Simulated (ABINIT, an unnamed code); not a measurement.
## Ba2SrWO6 (R-3): G0W0 with ABINIT, start to end

How does a plane-wave GW calculation on Ba2SrWO6 (R-3) run from the first input to the gap?

Calculated with ABINIT 10.8.3; PBEsol and many-body steps on it, plane waves.

### 1. Set-up

Symmetry: R-3, No. 148, trigonal system. Conventional cell: a = 6.218 Å, b = 6.218 Å, c = 14.905 Å, α = 90.00°, β = 90.00°, γ = 120.00°. Nearest to Ba lie 12 O at 2.75 to 3.50 Å. Nearest to Sr lie 6 O at 2.46 Å. W has 6 O at 1.97 Å nearest. Nearest to O lie 1 W at 1.97 Å and 1 Sr at 2.46 Å and 4 Ba at 2.75 to 3.50 Å. Farther neighbours and most contacts between anions are not listed.

The cell and positions are those that the Materials Project relaxed with its own functionals (PBE, PBE+U or r2SCAN), kept fixed. Spin-orbit coupling is left out unless a step names it.

### 2. Ground state

This step: ABINIT 10.8.3; DFT, PBEsol, plane waves, norm-conserving pseudopotentials.

The ground-state density comes first.

run.abi reads:

```
acell 3*1.0 Angstrom
rprim 
  3.108866162398 1.794904715713 4.968253647208
  -3.108866162398 1.794904715713 4.968253647208
  0.000000000000 -3.589809431492 4.968253647184
ntypat 4
znucl 56 38 74 8
natom 10
typat 1 1 2 3 4 4 4 4 4 4
xred 
  0.746828000000 0.746828000000 0.746828000000
  0.253172000000 0.253172000000 0.253172000000
  0.000000000000 0.000000000000 0.000000000000
  0.500000000000 0.500000000000 0.500000000000
  0.782256000000 0.285898000000 0.660721000000
  0.714102000000 0.339279000000 0.217744000000
  0.285898000000 0.660721000000 0.782256000000
  0.660721000000 0.782256000000 0.285898000000
  0.339279000000 0.217744000000 0.714102000000
  0.217744000000 0.714102000000 0.339279000000
pp_dirpath "pseudos"
pseudos "Ba.upf, Sr.upf, W.upf, O.upf"
ecut 36
ngkpt 4 4 4
nshiftk 1
shiftk 0 0 0
kptopt 1
chksymbreak 0
nband 49
occopt 1
tolvrs 1e-10
nstep 60
prtwf 0
optforces 0
optstress 0
indata_prefix "in"
outdata_prefix "out"
tmpdata_prefix "tmp"
```

Started as:

```bash
$ OMP_NUM_THREADS=1 mpirun -n 8 abinit run.abi > log
```

Numbers of over 12 decimals in the logs are rounded to 6 here.

Log:

```text
.Version 10.8.3 of ABINIT. v10.8.2 released Aug 2026.

 Symmetries : space group R-3 (#148); Bravais hR (rhombohedral)
================================================================================
 Values of the parameters that define the memory need of the present run
     intxc =       0    ionmov =       0      iscf =       7    lmnmax =       8
     lnmax =       8     mgfft =      64  mpssoang =       4    mqgrid =    3001
     natom =      10  nloc_mem =       1    nspden =       1   nspinor =       1
    nsppol =       1      nsym =       6    n1xccc =    2501    ntypat =       4
    occopt =       1   xclevel =       2
-    mband =          49        mffmem =           1         mkmem =           2
       mpw =       11602          nfft =      262144          nkpt =          14
================================================================================
  Rough estimation (10% accuracy) of disk space for files :
================================================================================

--------------------------------------------------------------------------------
------------- Echo of variables that govern the present computation ------------
--------------------------------------------------------------------------------
 -outvars: echo values of preprocessed input variables --------
            acell      1.8897261259E+00  1.8897261259E+00  1.8897261259E+00 Bohr

      chksymbreak           0
             ecut      3.60000000E+01 Hartree
-          fftalg         312

              ixc     -116133
              kpt      0.00000000E+00  0.00000000E+00  0.00000000E+00
                       2.50000000E-01  0.00000000E+00  0.00000000E+00
                       5.00000000E-01  0.00000000E+00  0.00000000E+00
                       2.50000000E-01  2.50000000E-01  0.00000000E+00
                       5.00000000E-01  2.50000000E-01  0.00000000E+00
                      -2.50000000E-01  2.50000000E-01  0.00000000E+00
                       2.50000000E-01  5.00000000E-01  0.00000000E+00
                       5.00000000E-01  5.00000000E-01  0.00000000E+00
                       2.50000000E-01  2.50000000E-01  2.50000000E-01
                       5.00000000E-01  2.50000000E-01  2.50000000E-01
                      -2.50000000E-01  2.50000000E-01  2.50000000E-01
[...]
kptrlatt        4    0    0      0    4    0      0    0    4
          kptrlen      4.63320004E+01
P           mkmem           2
            natom          10
            nband          49
            ngfft          64      64      64
             nkpt          14
            nstep          60
             nsym           6
           ntypat           4
              occ      2.000000  2.000000  2.000000  2.000000  2.000000  2.000000
                       2.000000  2.000000  2.000000  2.000000  2.000000  2.000000
                       2.000000  2.000000  2.000000  2.000000  2.000000  2.000000
                       2.000000  2.000000  2.000000  2.000000  2.000000  2.000000
                       2.000000  2.000000  2.000000  2.000000  2.000000  2.000000
                       2.000000  2.000000  2.000000  2.000000  2.000000  2.000000
                       2.000000  2.000000  2.000000  2.000000  0.000000  0.000000
                       0.000000  0.000000  0.000000  0.000000  0.000000  0.000000
                       0.000000
        optforces           0
        optstress           0
            prtwf           0
            rprim      3.1088661624E+00  1.7949047157E+00  4.9682536472E+00
[...]
spgroup         148

           tolvrs      1.00000000E-10

             xred      7.4682800000E-01  7.4682800000E-01  7.4682800000E-01
[...]
znucl       56.00000   38.00000   74.00000    8.00000

================================================================================

 chkinp: Checking input parameters for consistency.

================================================================================
== DATASET  1 ==================================================================
-   mpi_nproc: 8, omp_nthreads: 1 (-1 if OMP is not activated)

--- !DatasetInfo
iteration_state: {dtset: 1, }
dimensions: {natom: 10, nkpt: 14, mband: 49, nsppol: 1, nspinor: 1, nspden: 1, mpw: 11602, }
cutoff_energies: {ecut:  36.0, pawecutdg:  -1.0, }
electrons: {nelect:   8.00000000E+01, charge:   0.00000000E+00, occopt:   1.00000000E+00, tsmear:   1.00000000E-02, }

 Real(R)+Recip(G) space primitive vectors, cartesian coordinates (Bohr,Bohr^-1):
 R(1)=  5.8749056  3.3918783  9.3886387  G(1)=  0.0851078  0.0491370  0.0355039
 R(2)= -5.8749056  3.3918783  9.3886387  G(2)= -0.0851078  0.0491370  0.0355039
 R(3)=  0.0000000 -6.7837567  9.3886387  G(3)=  0.0000000 -0.0982740  0.0355039
 Unit cell volume ucvol=  1.1225225E+03 bohr^3
 Angles (23,13,12)=  6.09550962E+01  6.09550962E+01  6.09550962E+01 degrees

 getcut: wavevector=  0.0000  0.0000  0.0000  ngfft=  64  64  64
         ecut(hartree)=     36.000   => boxcut(ratio)=   2.04613

--- Pseudopotential description ------------------------------------------------
- Ba Generated using ONCVPSP code by D. R. Hamann
- 56.00000  10.00000  180301                  znucl, zion, pspdat
12 -116133 2 -1 1936                          pspcod,pspxc,lmax,lloc,mmax
     nproj     2     2     2     0
[...]
nproj     2     2     1     0
  pspatm : epsatm=    6.22910120
         --- l  ekb(1:nproj) -->
[...]
2   -1.335834
 pspatm: atomic psp has been read  and splines computed

   9.12809224E+03                                ecore*ucvol(ha*bohr**3)
--------------------------------------------------------------------------------

_setup2: Arith. and geom. avg. npw (full set) are   11584.672   11584.661

================================================================================

--- !BeginCycle
iteration_state: {dtset: 1, }
solver: {iscf: 7, nstep: 60, nline: 4, wfoptalg: 0, }
tolerances: {tolvrs: 1.00E-10, }

     iter   Etot(hartree)      deltaE(h)  residm     vres2
 ETOT  1  -264.58094732953    -2.646E+02 1.385E-01 4.440E+03
 ETOT  2  -262.17836062241     2.403E+00 2.582E-02 1.583E+04
 ETOT  3  -265.57890070270    -3.401E+00 1.576E-02 5.912E+02
 ETOT  4  -265.63155306787    -5.265E-02 5.658E-03 1.743E+02
 ETOT  5  -265.65933205265    -2.778E-02 2.554E-03 3.285E+00
 ETOT  6  -265.65942106901    -8.902E-05 2.066E-03 1.913E+00
 ETOT  7  -265.65969641912    -2.754E-04 1.058E-03 1.145E-02
 ETOT  8  -265.65969745996    -1.041E-06 5.811E-04 1.445E-03
 ETOT  9  -265.65969764665    -1.867E-07 6.522E-04 3.646E-04
 ETOT 10  -265.65969769782    -5.117E-08 3.134E-04 3.459E-06
 ETOT 11  -265.65969769809    -2.695E-10 3.751E-04 5.757E-08
 ETOT 12  -265.65969769810    -7.162E-12 2.522E-04 1.503E-09
 ETOT 13  -265.65969769811    -8.527E-12 1.826E-04 7.955E-11

 At SCF step   13       vres2   =  7.95E-11 < tolvrs=  1.00E-10 =>converged.

--- !ResultsGS
iteration_state: {dtset: 1, }
comment   : Summary of ground state results
lattice_vectors:
- [  5.8749056,   3.3918783,   9.3886387, ]
- [ -5.8749056,   3.3918783,   9.3886387, ]
- [  0.0000000,  -6.7837567,   9.3886387, ]
lattice_lengths: [  11.58300,   11.58300,   11.58300, ]
lattice_angles: [ 60.955,  60.955,  60.955, ] # degrees, (23, 13, 12)
lattice_volume:   1.1225225E+03
convergence: {deltae: -8.527E-12, res2:  7.955E-11, residm:  1.826E-04, diffor:  0.000E+00, }
etotal    :  -2.65659698E+02
entropy   :   0.00000000E+00
fermie    :   1.94446995E-01
cartesian_stress_tensor: null
pressure_GPa: null
xred      :
- [  7.4683E-01,   7.4683E-01,   7.4683E-01, Ba]
- [  2.5317E-01,   2.5317E-01,   2.5317E-01, Ba]
- [  0.0000E+00,   0.0000E+00,   0.0000E+00, Sr]
- [  5.0000E-01,   5.0000E-01,   5.0000E-01,  W]
- [  7.8226E-01,   2.8590E-01,   6.6072E-01,  O]
- [  7.1410E-01,   3.3928E-01,   2.1774E-01,  O]
- [  2.8590E-01,   6.6072E-01,   7.8226E-01,  O]
- [  6.6072E-01,   7.8226E-01,   2.8590E-01,  O]
- [  3.3928E-01,   2.1774E-01,   7.1410E-01,  O]
- [  2.1774E-01,   7.1410E-01,   3.3928E-01,  O]
cartesian_forces: null
force_length_stats: {min: null, max: null, mean: null, }

 Integrated electronic density in atomic spheres:
 ------------------------------------------------
 Atom  Sphere_radius  Integrated_density
[...]
================================================================================

 ----iterations are completed or convergence reached----

 Mean square residual over all n,k,spin=   84.295E-08; max=  18.256E-05
 reduced coordinates (array xred) for   10 atoms
[...]
0.714102000000      0.339279000000      0.217744000000
       0.285898000000      0.660721000000      0.782256000000
       0.660721000000      0.782256000000      0.285898000000
       0.339279000000      0.217744000000      0.714102000000
       0.217744000000      0.714102000000      0.339279000000
 rms dE/dt=  0.0000E+00; max dE/dt=  0.0000E+00; dE/dt below (all hartree)
    1       0.000000000000      0.000000000000      0.000000000000
    2       0.000000000000      0.000000000000      0.000000000000
    3       0.000000000000      0.000000000000      0.000000000000
    4       0.000000000000      0.000000000000      0.000000000000
    5       0.000000000000      0.000000000000      0.000000000000
    6       0.000000000000      0.000000000000      0.000000000000
    7       0.000000000000      0.000000000000      0.000000000000
    8       0.000000000000      0.000000000000      0.000000000000
    9       0.000000000000      0.000000000000      0.000000000000
   10       0.000000000000      0.000000000000      0.000000000000

 cartesian coordinates (angstrom) at end:
[...]
6      1.165275     1.109059     6.315271
    7     -1.165275    -1.109059     8.589490
    8     -0.377836     1.563687     8.589490
    9      0.377836    -1.563687     6.315271
   10     -1.543111     0.454628     6.315271
 length scales=  1.889726125908  1.889726125908  1.889726125908 bohr
              =  1.000000000000  1.000000000000  1.000000000000 angstroms
 prteigrs : about to open file out_EIG
 Fermi (or HOMO) energy (hartree) =   0.19445   Average Vxc (hartree)=  -0.38761
 Eigenvalues (hartree) for nkpt=  14  k points:
 kpt#   1, nband= 49, wtk=  0.01563, kpt=  0.0000  0.0000  0.0000 (reduced coord)
  -2.53442   -1.21659   -1.21620   -1.21620   -0.97321   -0.74108   -0.73819   -0.40995
  -0.39290   -0.39290   -0.38959   -0.38959   -0.38640   -0.30442   -0.30105   -0.30105
  -0.20627   -0.20229   -0.20229   -0.19216   -0.19035   -0.19035    0.05429    0.05429
   0.05791    0.07979    0.07979    0.07995    0.13604    0.13762    0.13762    0.16403
   0.16668    0.16668    0.18114    0.18114    0.18451    0.18701    0.18701    0.18819
   0.31051    0.31217    0.31217    0.37545    0.38007    0.38007    0.40651    0.41811
   0.41813
 prteigrs : prtvol=0 or 1, do not print more k-points.

--- !EnergyTerms
iteration_state     : {dtset: 1, }
comment             : Components of total free energy in Hartree
kinetic             :  1.07880805505454E+02
hartree             :  6.05464936483371E+01
xc                  : -6.27616343074534E+01
Ewald energy        : -1.84783412678447E+02
psp_core            :  8.13176806236292E+00
local_psp           : -2.04143306862809E+02
non_local_psp       :  9.46958893444754E+00
total_energy        : -2.65659697698108E+02
total_energy_eV     : -7.22896864405377E+03
band_energy         : -2.15139393486002E+01

== END DATASET(S) ==============================================================
================================================================================

 -outvars: echo values of variables after computation  --------
           etotal     -2.6565969770E+02
            nband          49
             nkpt          14
          spgroup         148
 [... the other variables as echoed above ...]

 Calculation completed.
```

It took 49 s on 8 MPI ranks of AMD EPYC 9R45, shared host; peak memory 1.3 GiB; 6.5 min of CPU time.

This step gave:

```yaml
total_energy: -7228.9686 eV
gap: 2.840 eV
k_of_the_valence_top: 0.5, 0.5, 0
k_of_the_conduction_bottom: 0.5, 0.5, 0
least_direct_gap: 2.840 eV
```

The gap is direct, at (0.500, 0.500, 0.000).

### 3. Empty states on the mesh, 2×2×2 mesh, 468 bands

The sums over transitions need many empty states on a uniform mesh; this step solves for them.

run.abi: that of step 2 with these lines changed.

```diff
@@ -23,3 +23,3 @@
 ecut 36
-ngkpt 4 4 4
+ngkpt 2 2 2
 nshiftk 1
@@ -28,9 +28,10 @@
 chksymbreak 0
-nband 49
-occopt 1
-tolvrs 1e-10
+iscf -2
+irdden 1
+istwfk *1
+nband 468
+nbdbuf 42
+tolwfr 1e-09
 nstep 60
-prtwf 0
-optforces 0
-optstress 0
+prtvol 0
 indata_prefix "in"
```

Started as:

```bash
$ OMP_NUM_THREADS=2 mpirun -n 4 abinit run.abi > log
```

Log:

```text
.Version 10.8.3 of ABINIT. v10.8.2 released Aug 2026.

 Symmetries : space group R-3 (#148); Bravais hR (rhombohedral)
[... echo of the input left out ...]
== DATASET  1 ==================================================================
-   mpi_nproc: 4, omp_nthreads: 2 (-1 if OMP is not activated)

--- !DatasetInfo
iteration_state: {dtset: 1, }
dimensions: {natom: 10, nkpt: 4, mband: 468, nsppol: 1, nspinor: 1, nspden: 1, mpw: 11612, }
cutoff_energies: {ecut:  36.0, pawecutdg:  -1.0, }
electrons: {nelect:   8.00000000E+01, charge:   0.00000000E+00, occopt:   1.00000000E+00, tsmear:   1.00000000E-02, }

 Real(R)+Recip(G) space primitive vectors, cartesian coordinates (Bohr,Bohr^-1):
 R(1)=  5.8749056  3.3918783  9.3886387  G(1)=  0.0851078  0.0491370  0.0355039
 R(2)= -5.8749056  3.3918783  9.3886387  G(2)= -0.0851078  0.0491370  0.0355039
 R(3)=  0.0000000 -6.7837567  9.3886387  G(3)=  0.0000000 -0.0982740  0.0355039
 Unit cell volume ucvol=  1.1225225E+03 bohr^3
 Angles (23,13,12)=  6.09550962E+01  6.09550962E+01  6.09550962E+01 degrees

 getcut: wavevector=  0.0000  0.0000  0.0000  ngfft=  64  64  64
         ecut(hartree)=     36.000   => boxcut(ratio)=   2.04613

--- Pseudopotential description ------------------------------------------------
- Ba Generated using ONCVPSP code by D. R. Hamann
- 56.00000  10.00000  180301                  znucl, zion, pspdat
12 -116133 2 -1 1936                          pspcod,pspxc,lmax,lloc,mmax
     nproj     2     2     2     0
  pspatm : epsatm=   26.37418133
         --- l  ekb(1:nproj) -->
             0    6.652372    0.677024
             1    5.027722    0.408462
             2    2.543237    0.416854
 pspatm: atomic psp has been read  and splines computed

- Sr Generated using ONCVPSP code by D. R. Hamann
- 38.00000  10.00000  180301                  znucl, zion, pspdat
12 -116133 2 -1 1834                          pspcod,pspxc,lmax,lloc,mmax
     nproj     2     2     2     0
  pspatm : epsatm=   12.46451298
         --- l  ekb(1:nproj) -->
[...]
pspatm: atomic psp has been read  and splines computed

- W Generated using ONCVPSP code by D. R. Hamann
- 74.00000  14.00000  180301                  znucl, zion, pspdat
12 -116133 3 -1 1396                          pspcod,pspxc,lmax,lloc,mmax
     nproj     2     2     2     2
  pspatm : epsatm=   11.51367016
         --- l  ekb(1:nproj) -->
[...]
pspatm: atomic psp has been read  and splines computed

- O Generated using ONCVPSP code by D. R. Hamann
-  8.00000   6.00000  180301                  znucl, zion, pspdat
12 -116133 2 -1 936                           pspcod,pspxc,lmax,lloc,mmax
     nproj     2     2     1     0
  pspatm : epsatm=    6.22910120
         --- l  ekb(1:nproj) -->
[...]
2   -1.335834
 pspatm: atomic psp has been read  and splines computed

[...]
3.54E-04  3.72E-04  7.98E-04  6.58E-04
 -2.5344E+00 -1.2166E+00 -1.2162E+00 -1.2162E+00 -9.7321E-01 -7.4108E-01
 -7.3819E-01 -4.0995E-01 -3.9290E-01 -3.9290E-01 -3.8959E-01 -3.8959E-01
 -3.8640E-01 -3.0442E-01 -3.0105E-01 -3.0105E-01 -2.0627E-01 -2.0229E-01
[...]
3.8039E+00  3.8173E+00  3.8211E+00  3.8222E+00  3.8225E+00  3.8370E+00
  3.8373E+00  3.8644E+00  3.8661E+00  3.8675E+00  3.8768E+00  3.8827E+00
 prteigrs : prtvol=0 or 1, do not print more k-points.

--- !ResultsGS
iteration_state: {dtset: 1, }
comment   : Summary of ground state results
lattice_vectors:
- [  5.8749056,   3.3918783,   9.3886387, ]
- [ -5.8749056,   3.3918783,   9.3886387, ]
- [  0.0000000,  -6.7837567,   9.3886387, ]
lattice_lengths: [  11.58300,   11.58300,   11.58300, ]
lattice_angles: [ 60.955,  60.955,  60.955, ] # degrees, (23, 13, 12)
lattice_volume:   1.1225225E+03
convergence: {deltae:  0.000E+00, res2:  0.000E+00, residm:  9.981E-10, diffor:  0.000E+00, }
etotal    :  -2.65659698E+02
entropy   :   0.00000000E+00
fermie    :   1.94446995E-01
cartesian_stress_tensor: null
pressure_GPa: null
xred      :
- [  7.4683E-01,   7.4683E-01,   7.4683E-01, Ba]
- [  2.5317E-01,   2.5317E-01,   2.5317E-01, Ba]
- [  0.0000E+00,   0.0000E+00,   0.0000E+00, Sr]
- [  5.0000E-01,   5.0000E-01,   5.0000E-01,  W]
- [  7.8226E-01,   2.8590E-01,   6.6072E-01,  O]
- [  7.1410E-01,   3.3928E-01,   2.1774E-01,  O]
- [  2.8590E-01,   6.6072E-01,   7.8226E-01,  O]
- [  6.6072E-01,   7.8226E-01,   2.8590E-01,  O]
- [  3.3928E-01,   2.1774E-01,   7.1410E-01,  O]
- [  2.1774E-01,   7.1410E-01,   3.3928E-01,  O]
cartesian_forces: null
force_length_stats: {min: null, max: null, mean: null, }

 Integrated electronic density in atomic spheres:
 ------------------------------------------------
 Atom  Sphere_radius  Integrated_density
[...]
================================================================================

 ----iterations are completed or convergence reached----

 Mean square residual over all n,k,spin=   44.456E-11; max=  99.805E-11
 reduced coordinates (array xred) for   10 atoms
[...]
0.339279000000      0.217744000000      0.714102000000
       0.217744000000      0.714102000000      0.339279000000

 cartesian coordinates (angstrom) at end:
    1      0.000000    -4.929e-11    11.131293
    2     -0.000000    -1.671e-11     3.773468
[...]
10     -1.543111     0.454628     6.315271
 length scales=  1.889726125908  1.889726125908  1.889726125908 bohr
              =  1.000000000000  1.000000000000  1.000000000000 angstroms
 prteigrs : about to open file out_EIG
 Eigenvalues (hartree) for nkpt=   4  k points:
 kpt#   1, nband=468, wtk=  0.12500, kpt=  0.0000  0.0000  0.0000 (reduced coord)
[...]
3.75161    3.75403    3.75403    3.78606    3.79340    3.79342    3.79945    3.80389
   3.80390    3.81733    3.82107    3.82225    3.82247    3.83704    3.83734    3.86440
   3.86609    3.86755    3.87683    3.88272
 prteigrs : prtvol=0 or 1, do not print more k-points.

== END DATASET(S) ==============================================================
================================================================================

 -outvars: echo values of variables after computation  --------
            nband         468
             nkpt           4
          spgroup         148
 [... the other variables as echoed above ...]

 Calculation completed.
```

Run time: 4.4 min. Hardware: 4 MPI ranks; peak memory 0.83 GiB; 27 min of CPU time.

This step gave:

- gap: 2.840 eV
- k of the valence top: 0.5, 0.5, 0
- k of the conduction bottom: 0.5, 0.5, 0
- least direct gap: 2.840 eV
- k points computed: 4
- lowest point of the top converged band, above the valence top: 93.1786 eV

On this mesh the gap is 2.840 eV.

(Continued in part 2 of 2.)

[Paths, hosts, dates, memory and timing lines, banners, echoed tables and standing remarks are left out of the program output.]

[Logs are printed without paths, hosts, clocks, repeated set-up lines and the standing remarks that a program may print on its own settings, such as how far it seeks lower states.]

[Runs of the session that timed out or met a known fault of the program may be left out.]

[Hosts, paths, dates, database ids (printed as entryN), source tags and the programs' standing remarks are cut or masked in the printed files.]

[G0W0 gaps are taken among the corrected bands and points alone; a level outside them can change the order at an edge.]

[Where the unnamed code stands beside ABINIT at settings called matched, ABINIT's density can come from a denser mesh and the files from another edition; pairs whose starting gaps differed by over 0.03 eV were left out, so agreement reads better than it is.]
